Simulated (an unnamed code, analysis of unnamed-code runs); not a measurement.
# Migration in AlGaN2 (P3m1): V_Al hop (3.1 Å), charge −3, part 2 of 3

Wanted: path and barrier of a jump of Al in AlGaN2 (P3m1) at charge −3. The case: V_Al hop (3.1 Å), in a cell of 72 host atoms with 1 Al taken out.

unnamed code; plane-wave PAW DFT, PBEsol; nudged elastic band between two relaxed defect structures at fixed charge in a uniform background.

So far: The starting structure; Relaxation of the start point, charge −3.

### 3. Relaxation of the end point, charge −3

Level of this step: plane-wave PAW DFT, PBEsol; relaxation of all atoms of a defect supercell at fixed charge in a uniform background (unnamed code).

The end point is relaxed in the same cell and settings, so that the two energies compare. Atoms more than 3.2 Å from the middle of the hop start where the first relaxation left them, the nearer ones on or close to their ideal places, with small random displacements.

The input, qm3_c72k1s.end/input.yaml:

```yaml
crystal:
  lattice:
    - [9.44005648, 0.0, 0.0]
    - [-4.72002824, 8.17532872, 0.0]
    - [0.0, 0.0, 10.19263602]
  atoms:
    - { symbol: Al, position: [-0.00315052, -0.00554773, 0.50153038] }
    - { symbol: Ga, position: [0.22186949, 0.11143069, 0.24994087] }
    - { symbol: "N", position: [0.2226685, 0.11062318, 0.05696051] }
    - { symbol: "N", position: [0.00046314, 0.00094995, 0.31325102] }
    - { symbol: Al, position: [0.00034727, -0.00071648, 0.99892841] }
    - { symbol: Ga, position: [0.2214323, 0.11203033, 0.74512536] }
    - { symbol: "N", position: [0.22126942, 0.11186502, 0.55447321] }
    - { symbol: "N", position: [0.00034245, 0.00162246, 0.81471147] }
    - { symbol: Al, position: [0.00018382, 0.33312691, 0.50027795] }
    - { symbol: Ga, position: [0.22328538, 0.44512979, 0.2496842] }
    - { symbol: "N", position: [0.22228812, 0.44409725, 0.05692789] }
    - { symbol: "N", position: [-7.319e-05, 0.33331451, 0.31323647] }
    - { symbol: Al, position: [0.00015141, 0.33315892, 0.99918781] }
    - { symbol: Ga, position: [0.22309924, 0.44511249, 0.74780263] }
    - { symbol: "N", position: [0.22222222, 0.44444444, 0.55627952] }
    - { symbol: "N", position: [-7.288e-05, 0.33343129, 0.81358622] }
    - { symbol: Al, position: [-0.00308177, 0.66866731, 0.50158308] }
    - { symbol: Ga, position: [0.22190536, 0.77751009, 0.25001581] }
    - { symbol: "N", position: [0.22274924, 0.77800262, 0.05699063] }
    - { symbol: "N", position: [0.00051828, 0.66637074, 0.31345475] }
    - { symbol: Al, position: [0.00047307, 0.66734973, 0.99888945] }
    - { symbol: Ga, position: [0.22135857, 0.77661433, 0.74509266] }
    - { symbol: "N", position: [0.22131002, 0.77531151, 0.55434436] }
    - { symbol: "N", position: [0.00034923, 0.66576723, 0.81469178] }
    - { symbol: Al, position: [0.33329495, -2.508e-05, 0.50204941] }
    - { symbol: Ga, position: [0.55580208, 0.1114493, 0.25005817] }
    - { symbol: "N", position: [0.55524567, 0.11054253, 0.05699999] }
    - { symbol: "N", position: [0.33315512, 0.00011532, 0.31403956] }
    - { symbol: Al, position: [0.33338778, -5.23e-05, 0.99852407] }
    - { symbol: Ga, position: [0.55671785, 0.11212124, 0.7451124] }
    - { symbol: "N", position: [0.55791933, 0.11193034, 0.55433215] }
    - { symbol: "N", position: [0.33315942, 0.00017631, 0.81244111] }
    - { symbol: Al, position: [0.33333333, 0.33333333, 0.49976451] }
    - { symbol: Ga, position: [0.55688529, 0.44729022, 0.25219934] }
    - { symbol: "N", position: [0.55352996, 0.43934553, 0.05527168] }
    - { symbol: "N", position: [0.33228691, 0.3327837, 0.31328869] }
    - { symbol: Al, position: [0.33411354, 0.33302211, 0.99897197] }
    - { symbol: Ga, position: [0.55717436, 0.448122, 0.7432744] }
    - { symbol: "N", position: [0.55555556, 0.44444444, 0.55627952] }
    - { symbol: "N", position: [0.33186305, 0.33311909, 0.81475938] }
    - { symbol: Al, position: [0.666667, 0.666667, 0.499632] }
    - { symbol: Ga, position: [0.55555556, 0.77777778, 0.24860215] }
    - { symbol: "N", position: [0.55346588, 0.77984492, 0.05534024] }
    - { symbol: "N", position: [0.33333333, 0.66666667, 0.31355382] }
    - { symbol: Al, position: [0.33405043, 0.66751776, 0.99898643] }
    - { symbol: Ga, position: [0.55555556, 0.77777778, 0.74860215] }
    - { symbol: "N", position: [0.55555556, 0.77777778, 0.55627952] }
    - { symbol: "N", position: [0.33172528, 0.66600986, 0.81478008] }
    - { symbol: Al, position: [0.66666667, 0.0, 0.49976451] }
    - { symbol: Ga, position: [0.88814788, 0.1099474, 0.24967646] }
    - { symbol: "N", position: [0.88917896, 0.11098736, 0.05690968] }
    - { symbol: "N", position: [0.66680726, 0.00110247, 0.31355014] }
    - { symbol: Al, position: [0.665828, -0.00068821, 0.99897926] }
    - { symbol: Ga, position: [0.88813426, 0.11018429, 0.74775592] }
    - { symbol: "N", position: [0.88958442, 0.1119959, 0.55606301] }
    - { symbol: "N", position: [0.6673749, 0.00171051, 0.81476263] }
    - { symbol: Al, position: [0.66462197, 0.33634452, 0.50161848] }
    - { symbol: Ga, position: [0.88831282, 0.44499358, 0.24971987] }
    - { symbol: "N", position: [0.88932686, 0.44395709, 0.05696072] }
    - { symbol: "N", position: [0.66695299, 0.332807, 0.31348524] }
    - { symbol: Al, position: [0.66597302, 0.33291624, 0.99894776] }
    - { symbol: Ga, position: [0.88829278, 0.44499512, 0.74774556] }
    - { symbol: "N", position: [0.88987115, 0.4433872, 0.55604385] }
    - { symbol: "N", position: [0.66755489, 0.33304978, 0.81471175] }
    - { symbol: Ga, position: [0.88607995, 0.77640679, 0.25200305] }
    - { symbol: "N", position: [0.89403028, 0.77981948, 0.05515036] }
    - { symbol: "N", position: [0.66666667, 0.66666667, 0.31355382] }
    - { symbol: Al, position: [0.66679458, 0.66656077, 1.0071013] }
    - { symbol: Ga, position: [0.88548767, 0.77629119, 0.74330837] }
    - { symbol: "N", position: [0.91100573, 0.78850322, 0.56253704] }
    - { symbol: "N", position: [0.66650364, 0.66693537, 0.81906328] }
total_charge: -3
basis:
  ecutwfc: 420
  xc_grid: 2
hamiltonian:
  xc: pbesol
kpoints:
  mp_grid: { grid: [1, 1, 1], shift: [0.25, 0.25, 0.25] }
scf:
  occupations: { method: fixed }
  max_iter: 120
output:
  forces: true
relax:
  f_tol: 0.02
  max_steps: 70
  random_displacement: { amplitude: 0.01, seed: 5964 }
```

Command:

```sh
dft run input.yaml --threads 4 --pin off --max-ram 14131MiB --backend cpu --events-out ev --progress --plain --runs-dir out
```

Numbers of over 12 decimals in the logs are rounded to 6 here.

Output:

```text
[...]
Crystal: 71 atoms, lattice volume = 786.622 Å³
Basis set: ecut = 420 eV, 15335 PW (Γ), exchange–correlation on 128×128×144 points (8 copies of the dense FFT grid, shifted against one another)
Bands: 305, of which v1, the nominal top of the filled ones, is band 234 counted from 1 (233 counted from 0)
Symmetry: 1 space group operations
k-points: 1
[...]
SCF iter   1: F=—  HF=-89958.992805 eV  |F-HF|=—  |Δ(HF+E_count)|=         —  Δρ=3.26e-2  dr2=7.99e0  ethr=1.77e-3  ⟨swp⟩=5.0  Hψ=1010  notcnv=0  defer=68
[...]
SCF iter   9: F=-89956.240941 eV  HF=-89956.240944 eV  |F-HF|=2.49e-6  |Δ(HF+E_count)|=   8.74e-7  Δρ=2.02e-5  dr2=3.43e-6  ethr=2.14e-9  ⟨swp⟩=4.0  Hψ=887  notcnv=0
SCF 1 converged in 9 iterations: F = -89956.240941 eV  dr2 = 3.43e-6
[...]
--- Relaxed structure (6 steps of the walk, 6 accepted, 0 SCFs on fresh bases) ---
  F+E_penalty+E_count = -89958.72555953 eV   max|allowed force component| = 6.619e-3 eV/Å
  atoms:
    - { symbol: Al, position: [0.000101, 0.000144, 0.502249] }
    - { symbol: Ga, position: [0.222590, 0.111542, 0.250243] }
    [... 12 atoms left out ...]
    - { symbol: N, position: [0.211427, 0.422208, 0.562705] }
    [... 17 atoms left out ...]
    - { symbol: Al, position: [0.331431, 0.336468, 0.501784] }
    [... 5 atoms left out ...]
    - { symbol: N, position: [0.556701, 0.443576, 0.556214] }
    [... 1 atom left out ...]
    - { symbol: Al, position: [0.663797, 0.668791, 0.501778] }
    - { symbol: Ga, position: [0.552758, 0.776497, 0.252378] }
    [... 1 atom left out ...]
    - { symbol: N, position: [0.333268, 0.666908, 0.290341] }
    [... 1 atom left out ...]
    - { symbol: Ga, position: [0.552203, 0.776316, 0.743405] }
    - { symbol: N, position: [0.577951, 0.788737, 0.562656] }
    [... 1 atom left out ...]
    - { symbol: Al, position: [0.663736, -0.005294, 0.501753] }
    [... 17 atoms left out ...]
    - { symbol: N, position: [0.667308, 0.666491, 0.313629] }
    [... 4 atoms left out ...]
[key lines of the parts left out:]
SCF converged after 5 iterations
Free energy (F): -89958.725560 eV
Fermi energy:    9.220919 eV
```

The job ended after 62 s (4 threads of Arm Neoverse V1, shared host; peak memory 1.4 GiB).

The steps of the relaxation:

```csv
step,energy less that of the first step (eV),largest force component (eV/Å)
1,0.0000,3.7084
2,-1.8729,1.7019
3,-2.0611,3.0523
4,-2.4801,0.1014
5,-2.4844,0.0290
6,-2.4846,0.0066
```

The atoms that moved most (Å, from the sites as typed, ahead of the random displacement):

```csv
atom,dx,dy,dz,length
N44,-0.002,0.003,-0.237,0.237
N70,-0.154,-0.105,-0.082,0.204
N23,-0.147,0.105,0.083,0.199
N47,0.160,0.090,0.064,0.194
N15,0.003,-0.181,0.065,0.192
Al68,0.000,0.008,-0.082,0.083
Al45,-0.001,-0.006,0.082,0.082
Al17,0.081,0.004,0.002,0.081
```

Neighbours of Al41 at the end:

```csv
atom,distance (Å)
N47,1.800
N70,1.912
N67,1.918
N39,1.924
Ga46,3.045
Al49,3.077
Ga69,3.087
Ga38,3.105
Ga42,3.108
Al33,3.137
Al1,3.152
Ga34,3.152
Ga65,3.155
```

Read from the output:

* free energy: -89958.7256 eV
* r.m.s. move of the farther half of the atoms: 0.02388 Å
* largest move from the ideal geometry of this structure, a common shift of the far atoms taken out: 0.2412 Å

The relaxation gained 2.485 eV and ended with a largest force component of 0.0066 eV/Å. The end lies within 1 meV of the start.

[end of part 2 of 3]

[Logs are printed without paths, hosts, clocks, repeated set-up lines and the standing remarks that a program may print on its own settings, such as how far it seeks lower states.]

[Hosts, paths, dates, database ids (printed as entryN), source tags and the programs' standing remarks are cut or masked in the printed files.]
